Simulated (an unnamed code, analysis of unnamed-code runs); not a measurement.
# Spin states of V_Zn in Al2ZnS4 (Fd-3m)

Aim: which arrangement of moments on the neighbours of V_Zn in Al2ZnS4 (Fd-3m) lies lowest at charge 0? Model: a cell of 56 host atoms with 1 Zn taken out, one relaxed structure.

Main program and level: unnamed code; plane-wave PAW DFT, PBEsol; single point of a defect supercell from a chosen pattern of moments, total moment held; PAW set soft_1.

In doubt: warnings of the run leave room for a lower electronic state (step 2), so energies may not be the lowest and differences between runs may mislead.

### Step 1. Starting point

The cell holds 55 atoms: 16 Al, 7 Zn and 32 S. Its edges and angles: a = 9.974 Å, b = 9.974 Å, c = 9.974 Å, α = 90.0°, β = 90.0°, γ = 90.0°. It derives from Al2ZnS4 (space group Fd-3m). Nearest the centre at fractional (0.750, 0.750, 0.250): S27 at 2.34 Å, S35 at 2.35 Å, S51 at 2.35 Å, S55 at 2.36 Å, Al10 at 4.10 Å, Al14 at 4.10 Å, Al8 at 4.10 Å, Al3 at 4.11 Å.

The cell's shortest repeat is 10.0 Å.

### Step 2. The first start

Dangling bonds can carry their moments parallel or opposed, and an SCF tends to stay where it starts, so several patterns are tried without symmetry.

Starting moments of +1, −1 or 0 μB sit on S27, S35, S51 and S55; their sum is held.

File signs.q0_M2.pbesol.0/input.yaml:

```yaml
crystal:
  lattice:
    - [9.97351626, 0.0, 0.0]
    - [0.0, 9.97351626, 0.0]
    - [0.0, 0.0, 9.97351626]
  atoms:
    - { symbol: Al, position: [0.37438517459, 0.37518073024, 0.62545288065] }
    - { symbol: Al, position: [0.3768022613, 0.87421858875, 0.12506725017] }
    - { symbol: Al, position: [0.87336144666, 0.37748984341, 0.12503616416] }
    - { symbol: Al, position: [0.87427094922, 0.87512307159, 0.62262711513] }
    - { symbol: Al, position: [0.37430330929, 0.12467207447, 0.87530757705] }
    - { symbol: Al, position: [0.37682918088, 0.62564455737, 0.37572828836] }
    - { symbol: Al, position: [0.87330671437, 0.12249617369, 0.37566176293] }
    - { symbol: Al, position: [0.87429936926, 0.62478361296, 0.87814462875] }
    - { symbol: Al, position: [0.12381833969, 0.12469513926, 0.62542912448] }
    - { symbol: Al, position: [0.12156993193, 0.62567019794, 0.12507980416] }
    - { symbol: Al, position: [0.62477442004, 0.12221172456, 0.12499937119] }
    - { symbol: Al, position: [0.6238749354, 0.6246839444, 0.62245945009] }
    - { symbol: Al, position: [0.12384004131, 0.37521051717, 0.87531058821] }
    - { symbol: Al, position: [0.12162676018, 0.87423201693, 0.37567438301] }
    - { symbol: Al, position: [0.62476972676, 0.37762794187, 0.37570161712] }
    - { symbol: Al, position: [0.62385835233, 0.87514377055, 0.87835172487] }
    - { symbol: Zn, position: [0.2491134886, 0.24988739666, 0.25036494384] }
    - { symbol: Zn, position: [0.24911386357, 0.74995551874, 0.7503987572] }
    - { symbol: Zn, position: [0.74903625146, 0.24989605347, 0.75041319082] }
    - { symbol: Zn, position: [-0.00241727885, -0.00161938505, 0.00205026184] }
    - { symbol: Zn, position: [-0.00238831633, 0.5014904817, 0.49876579485] }
    - { symbol: Zn, position: [0.50071939624, -0.00163923712, 0.4987741058] }
    - { symbol: Zn, position: [0.50071393587, 0.5014685592, 0.00203343625] }
    - { symbol: S, position: [0.38200719327, 0.11694910435, 0.11547990661] }
    - { symbol: S, position: [0.38069474828, 0.61560409961, 0.61650108932] }
    - { symbol: S, position: [0.88341837088, 0.11832666574, 0.6164633039] }
    - { symbol: S, position: [0.88432906688, 0.6147500135, 0.11255271797], spin: 1.0 }
    - { symbol: S, position: [0.36537584175, 0.36623436863, 0.86596872903] }
    - { symbol: S, position: [0.36414314206, 0.86665655378, 0.3657581131] }
    - { symbol: S, position: [0.86579811645, 0.36501064613, 0.36575401361] }
    - { symbol: S, position: [0.86579647893, 0.86664919545, 0.86409784983] }
    - { symbol: S, position: [0.38200983746, 0.38286192381, 0.38526192833] }
    - { symbol: S, position: [0.38067473581, 0.88427323727, 0.8843523183] }
    - { symbol: S, position: [0.88342175076, 0.38157120293, 0.8842529619] }
    - { symbol: S, position: [0.88435828397, 0.88523023583, 0.38819889095], spin: 0.0 }
    - { symbol: S, position: [0.36538811646, 0.13364031266, 0.6347828452] }
    - { symbol: S, position: [0.36411516612, 0.63321390539, 0.13498684328] }
    - { symbol: S, position: [0.86580149521, 0.13497965911, 0.13494925085] }
    - { symbol: S, position: [0.86578946387, 0.63322186877, 0.63666168194] }
    - { symbol: S, position: [0.13278297573, 0.36625960587, 0.6347800429] }
    - { symbol: S, position: [0.13416898053, 0.86665951009, 0.13497168349] }
    - { symbol: S, position: [0.63238186411, 0.36484000734, 0.13498959731] }
    - { symbol: S, position: [0.63236802322, 0.86662816885, 0.63678055645] }
    - { symbol: S, position: [0.13272570825, 0.13363933666, 0.86597604574] }
    - { symbol: S, position: [0.13421009009, 0.63320927991, 0.36578128953] }
    - { symbol: S, position: [0.63231386078, 0.13500152791, 0.36574365618] }
    - { symbol: S, position: [0.63240250688, 0.63322813123, 0.86402104841] }
    - { symbol: S, position: [0.11618692128, 0.38286008498, 0.11550650681] }
    - { symbol: S, position: [0.11753431734, 0.88426014459, 0.61646367763] }
    - { symbol: S, position: [0.61480082401, 0.38151346013, 0.61646860337] }
    - { symbol: S, position: [0.61403933211, 0.88498527804, 0.11272404982], spin: -1.0 }
    - { symbol: S, position: [0.11611528113, 0.11702150149, 0.38524407827] }
    - { symbol: S, position: [0.11749107643, 0.61564188179, 0.88429280879] }
    - { symbol: S, position: [0.61472846182, 0.11836411555, 0.8842455242] }
    - { symbol: S, position: [0.61407737577, 0.61485955942, 0.38807563095], spin: 0.0 }
  host:
    repeats: [1, 1, 1]
    atoms:
      - { symbol: Al, position: [0.375, 0.375, 0.625] }
      - { symbol: Al, position: [0.375, 0.875, 0.125] }
      # ... 54 more atoms of the perfect host
  symmetry: { detect: false }
basis:
  ecutwfc: 420
  xc_grid: 2
hamiltonian:
  xc: pbesol
  pseudopotentials: { kind: paw, paw: { folder: soft_1 }, xc_functional: pbe }
kpoints:
  mp_grid: { grid: [1, 1, 1] }
magnetization:
  spin_polarized: true
  initial_magnetization: 0
  spin_locking: { lock_magnetization: hard }
scf:
  occupations: { method: fermi_dirac, width: 0.01 }
  max_iter: 80
  lower_state_search: "off"
output:
  forces: true
```

Launch:

```console
$ dft run input.yaml --threads 4 --pin off --max-ram 7536MiB --backend cpu --events-out ev --progress --plain --runs-dir out
```

Numbers of over 12 decimals in the logs are rounded to 6 here.

What it wrote:

```text
[... repeated set-up lines and file paths are left out, and long positions are rounded to six places ...]
Engine: dft, aarch64-unknown-linux-gnu
Pseudopotentials: kind: paw
Pseudopotential: Al, paw, valence charge 3, recommended cutoff 420 eV (normal), soft_1/Al.paw
Pseudopotential: Zn, paw, valence charge 12, recommended cutoff 420 eV (normal), soft_1/Zn.paw
Pseudopotential: S, paw, valence charge 6, recommended cutoff 420 eV (normal), soft_1/S.paw
Functional definition: PBEsol
  exchange = pbesol_x
  correlation = pbesol_c
Crystal: 55 atoms, lattice volume = 992.076 Å³
Basis set: ecut = 420 eV, 19381 PW (Γ), exchange–correlation on 144×144×144 points (8 copies of the dense FFT grid, shifted against one another)
Bands: 217, of which v1, the nominal top of the filled ones, is band 162 counted from 1 (161 counted from 0)
Symmetry: 1 space group operations
k-points: 1
Non-local potential: Al, projectors of the file, l = 0: 2, l = 1: 2, l = 2: 1
Non-local potential: Zn, projectors of the file, l = 0: 2, l = 1: 2, l = 2: 3, l = 3: 1
Non-local potential: S, projectors of the file, l = 0: 2, l = 1: 2, l = 2: 1
PAW form: soft (Blöchl's): semilocal exchange-correlation on the pseudo side does not see the compensation charge
PAW frozen core: Al, regenerated for the run's functional, and the local potential with it (the file was generated under x = pbe(κ = 0.804, μ = 0.219515), c = pbe(β = 0.066725))
PAW frozen core: Zn, regenerated for the run's functional, and the local potential with it (the file was generated under x = pbe(κ = 0.804, μ = 0.219515), c = pbe(β = 0.066725))
PAW frozen core: S, regenerated for the run's functional, and the local potential with it (the file was generated under x = pbe(κ = 0.804, μ = 0.219515), c = pbe(β = 0.066725))
PAW one-centre angular grid: Al, 110 points (default); XC on 64 Gauss nodes
PAW one-centre angular grid: Zn, 590 points (default); XC on 64 Gauss nodes
PAW one-centre angular grid: S, 110 points (default); XC on 64 Gauss nodes
Initial density: superposition of atomic densities (chi_scale 0.1, normalization cell, long waves kept (reshape's long-wave potential 0.24 eV rms))
Starting moments: Σ|m| = 2 μB on 2 of 55 sites
Initial wavefunctions: pseudopotential atomic-orbital guess
Functional: x = pbesol(κ = 0.804, μ = 0.123457), c = pbesol(β = 0.046)
SCF iter   1: F=—  HF=-59735.565341 eV  |F-HF|=—  |Δ(HF+E_count)|=         —  Δρ=2.51e-2 (↑2.51e-2 ↓2.51e-2)  dr2=2.08e1  dr2_m=1.53e-1  M=0.000 μB ∫|m|=1.703 μB  β_m=0.30  ethr=3.10e-3  ⟨swp⟩=9.0  Hψ=2324  notcnv=0  defer=68
preconditioner: auto → Resta (q_TF=auto, 2.264 Å⁻¹)  ε∞=4.7  [insulator: Δε(μ)=0.138 eV  Ē_g=11.045 eV  σ=0.010 eV  W_gap=1.00  n_scr=178 (ndim 8)  ℏωp=21.2 eV  f_vac=0.000  D(μ)=0.35/eV (n_scr^D=0)  ε∞_Penn≈4.7]
spin=Collinear: Resta preconditioning applied to the charge; magnetization (m = ρ↑ − ρ↓) channel mixes plain (no charge-response kernel on spin).
SCF iter   2: F=—  HF=-59732.003771 eV  |F-HF|=—  |Δ(HF+E_count)|=    3.56e0  Δρ=1.57e-2 (↑1.57e-2 ↓1.57e-2)  dr2=9.19e0  dr2_m=2.24e-1  M=0.000 μB ∫|m|=0.406 μB  β_m=0.30  ethr=3.10e-3  ⟨swp⟩=2.0  Hψ=772  notcnv=0  defer=94
SCF iter   3: F=—  HF=-59730.675183 eV  |F-HF|=—  |Δ(HF+E_count)|=    1.33e0  Δρ=9.85e-3 (↑9.85e-3 ↓9.84e-3)  dr2=4.17e0  dr2_m=5.21e-2  M=-0.000 μB ∫|m|=1.344 μB  β_m=0.30  ethr=2.84e-3  ⟨swp⟩=1.0  Hψ=500  notcnv=0  defer=96
SCF iter   4: F=—  HF=-59729.873436 eV  |F-HF|=—  |Δ(HF+E_count)|=   8.02e-1  Δρ=5.09e-3 (↑5.09e-3 ↓5.09e-3)  dr2=9.49e-1  dr2_m=3.89e-2  M=-0.000 μB ∫|m|=1.303 μB  β_m=0.30  ethr=1.29e-3  ⟨swp⟩=3.0  Hψ=674  notcnv=0  defer=96
SCF iter   5: F=—  HF=-59729.871469 eV  |F-HF|=—  |Δ(HF+E_count)|=   1.97e-3  Δρ=4.28e-3 (↑4.28e-3 ↓4.27e-3)  dr2=1.06e0  dr2_m=6.98e-2  M=0.000 μB ∫|m|=0.372 μB  β_m=0.30  ethr=2.93e-4  ⟨swp⟩=3.0  Hψ=776  notcnv=0  defer=96
[...]
iter 42 did not close the SCF: its close was put off for a magnetic moment that had not settled (scf_convergence_deferred on its scf_iter line)
SCF iter  42: F=-59729.860612 eV  HF=-59729.860612 eV  |F-HF|=1.41e-9  |Δ(HF+E_count)|=   2.25e-8  Δρ=6.80e-7 (↑4.41e-7 ↓6.80e-7)  dr2=4.37e-9  dr2_m=2.47e-9  M=0.000 μB ∫|m|=0.752 μB  β_m=0.98  ethr=2.06e-12  ⟨swp⟩=2.0  Hψ=1411  notcnv=0
iter 43 did not close the SCF: its close was put off for a magnetic moment that had not settled (scf_convergence_deferred on its scf_iter line)
SCF iter  43: F=-59729.860612 eV  HF=-59729.860612 eV  |F-HF|=1.27e-9  |Δ(HF+E_count)|=   5.49e-9  Δρ=5.88e-7 (↑5.19e-7 ↓5.88e-7)  dr2=4.33e-9  dr2_m=2.42e-9  M=0.000 μB ∫|m|=0.752 μB  β_m=0.99  ethr=1.35e-12  ⟨swp⟩=1.0  Hψ=1374  notcnv=0
iter 44 did not close the SCF: its close was put off for a magnetic moment that had not settled (scf_convergence_deferred on its scf_iter line)
SCF iter  44: F=-59729.860612 eV  HF=-59729.860612 eV  |F-HF|=1.03e-9  |Δ(HF+E_count)|=   3.18e-9  Δρ=4.11e-7 (↑4.11e-7 ↓3.95e-7)  dr2=2.54e-9  dr2_m=1.23e-9  M=0.000 μB ∫|m|=0.752 μB  β_m=1.00  ethr=1.34e-12  ⟨swp⟩=1.0  Hψ=1374  notcnv=0
iter 45 did not close the SCF: its close was put off for a magnetic moment that had not settled (scf_convergence_deferred on its scf_iter line)
SCF iter  45: F=-59729.860612 eV  HF=-59729.860612 eV  |F-HF|=9.46e-10  |Δ(HF+E_count)|=  1.46e-11  Δρ=3.70e-7 (↑3.70e-7 ↓3.33e-7)  dr2=2.17e-9  dr2_m=9.34e-10  M=0.000 μB ∫|m|=0.752 μB  β_m=1.00  ethr=1.00e-12  ⟨swp⟩=1.0  Hψ=1100  notcnv=0
SCF iter  46: F=-59729.860612 eV  HF=-59729.860612 eV  |F-HF|=7.42e-10  |Δ(HF+E_count)|=  5.17e-10  Δρ=2.25e-7 (↑1.18e-7 ↓2.25e-7)  dr2=1.02e-9  dr2_m=1.79e-10  M=0.000 μB ∫|m|=0.752 μB  ethr=1.00e-12  ⟨swp⟩=1.0  Hψ=1050  notcnv=0
The SCF converged. Along the directions that its mixing steps explored, a Ritz value of the dielectric operator 1 − χ₀K read negative at each of the last 4 readings (its real part and the size of its imaginary part sum to between -0.83 and -0.14).
SCF 1 converged in 46 iterations: F = -59729.860612 eV  dr2 = 1.02e-9
[...]
No search for a lower state was made along the close's negative reading: the deck asks for none (scf.lower_state_search: off) (following: asked_to_warn; scf.lower_state_search in the input reference).
SCF converged after 46 iterations
Magnetization: 0.0000 μB (162.0000 up, 162.0000 down)
Absolute magnetization: 0.7553 μB (∫|ρ↑−ρ↓|, with the PAW one-centre terms)
Spin contamination: 0.2248 ħ² per cell (⟨S²⟩ above its minimum at these occupations)
Per-site moments (μB) at R_I (Å): [(3.316517769117985e-7, 0.989166), (-0.000354704, 0.978335), (0.000321997, 0.978497), [... 52 left out ...]
Free energy (F): -59729.860612 eV
Harris-Foulkes:  -59729.860612 eV  (|F-HF|=7.42e-10)
Internal energy: -59729.833151 eV  (E = F + TS)
E sigma→0 (E₀):  -59729.846882 eV
Entropy (-TS):   -0.027462 eV (-0.499 meV/atom)
Fermi energy:    6.096871 (↑ 6.096411, ↓ 6.097330) eV
--- Per-component energies (eV) ---
  E_band       = 218.115497
  E_kinetic    = 4850.348022
  E_local      = -20535.793834  (includes V_loc(G=0)·N_el)
  E_nonlocal   = 6995.468827
  E_hartree    = 7858.563353
  E_xc         = -3989.782498
  E_vxc        = -3513.099682  (∫ρ·V_xc dr)
  E_paw        = -39274.764808  (= ΣΔE_a)
  E_vpaw       = -3295.933698  (= ΣTr[D̂ρ^β])
  E_aug_tail   = -0.001645  (compensation charges beyond the density's cutoff)
  E_ewald      = -15641.740664
  E_core_change = 7.870096  (= ΣΔE_core)
  E_smearing   = -0.027462  (= −TS)
  E_closure    = 0.000000  (closes the sum)
  Σ components = -59729.860612   (vs F -59729.860612, Δ=0.00e0)
--- Forces (eV/Å), atoms counted from 1 ---
  atom   1  Al    -0.00023298     0.00159618    -0.02126305
  atom   2  Al     0.03423920     0.02296292     0.00492739
  atom   3  Al     0.02744762     0.04070510     0.00277442
  [... 3 atoms left out ...]
  atom   7  Al     0.03517145    -0.05785895     0.00732444
  atom   8  Al     0.00340100    -0.00443308     0.00159046
  [... 1 atom left out ...]
  atom  10  Al    -0.03966739    -0.02748747     0.00201196
  [... 3 atoms left out ...]
  atom  14  Al    -0.05816559     0.03316688     0.00700776
  [... 1 atom left out ...]
  atom  16  Al    -0.00033833     0.00213974    -0.00495439
  [... 10 atoms left out ...]
  atom  27  S      0.02044329    -0.02254328     0.03346778
  [... 7 atoms left out ...]
  atom  35  S      0.01063261     0.00987228    -0.03991225
  [... 15 atoms left out ...]
  atom  51  S     -0.02194159     0.02450948     0.02990309
  [... 3 atoms left out ...]
  atom  55  S     -0.01543341    -0.01202170    -0.04134587
  max |Σ_I F_I| component: 5.20e-6 eV/Å
```

Wall time 49 s (4 threads of Arm Neoverse V2, shared host); peak memory 1.5 GiB; 3.1 min of CPU time.

The column dr2 measures how far the density is from self-consistency, as an energy; F and HF (Harris–Foulkes) agree once it is small.

### Step 3. All starts

The runs differ in the starting moments and the total held.

| functional | start | total (μB) | E = F + TS over the lowest (eV) | S27 | S35 | S51 | S55 | ∫\|m\| (μB) |
| --- | --- | --- | --- | --- | --- | --- | --- | --- |
| PBEsol | 1 0 -1 0 | 0 | 0.066 | 0.07 | 0.00 | -0.07 | 0.00 | 0.76 |
| PBEsol | 1 -1 -1 1 | 0 | 0.064 | 0.06 | -0.06 | -0.06 | 0.06 | 0.92 |
| PBEsol | 1 -1 1 -1 | 0 | 0.011 | 0.11 | -0.11 | 0.10 | -0.10 | 1.65 |
| PBEsol | 0 1 0 1 | 2 | 0.000 | 0.13 | 0.13 | 0.13 | 0.13 | 2.09 |
| PBEsol | -1 1 1 1 | 2 | 0.000 | 0.13 | 0.13 | 0.13 | 0.13 | 2.09 |
| PBEsol | 0 0 1 1 | 2 | 0.000 | 0.13 | 0.13 | 0.13 | 0.13 | 2.09 |
| PBEsol | 0 0 1 -1 | 0 | 0.011 | 0.11 | -0.11 | 0.10 | -0.10 | 1.65 |
| PBEsol | 1 1 1 1 | 4 | 2.301 | 0.18 | 0.18 | 0.18 | 0.18 | 4.02 |

### Step 4. What came out

| Quantity | Value |
| --- | --- |
| lowest total moment (PBEsol) | 2 μB |
| next total moment (PBEsol) | 0 μB, 0.011 eV higher |

In words: Under PBEsol the 8 starts end in 4 distinct energies; a total of 2 μB lies lowest, 0.011 eV under 0 μB. A zero total with opposed moments is a broken-symmetry state, not a pure singlet. In the lowest state the spheres of these neighbours hold 0.52 of the 2 μB, so most of the spin lies outside them or farther off. All runs stand on the structure relaxed at a total moment of 2 μB, which favours that state; relaxing each could change the order of states within some tenths of an eV. The smearing term reaches 27 meV, since levels at the Fermi energy are partly filled, so differences of that size aren't settled. What this leaves open: sampling at the zone centre alone can move energies of charged and open-shell states by tenths of an eV or more in cells of this size; PBEsol makes the gap too small and tends to spread out bound carriers.

[Logs are printed without paths, hosts, clocks, repeated set-up lines and the standing remarks that a program may print on its own settings, such as how far it seeks lower states.]

[Hosts, paths, dates, database ids (printed as entryN), source tags and the programs' standing remarks are cut or masked in the printed files.]

[For some hosts the program warned that the k-mesh of the response run may be too coarse for force constants and the static dielectric constant; such warnings are not shown here.]
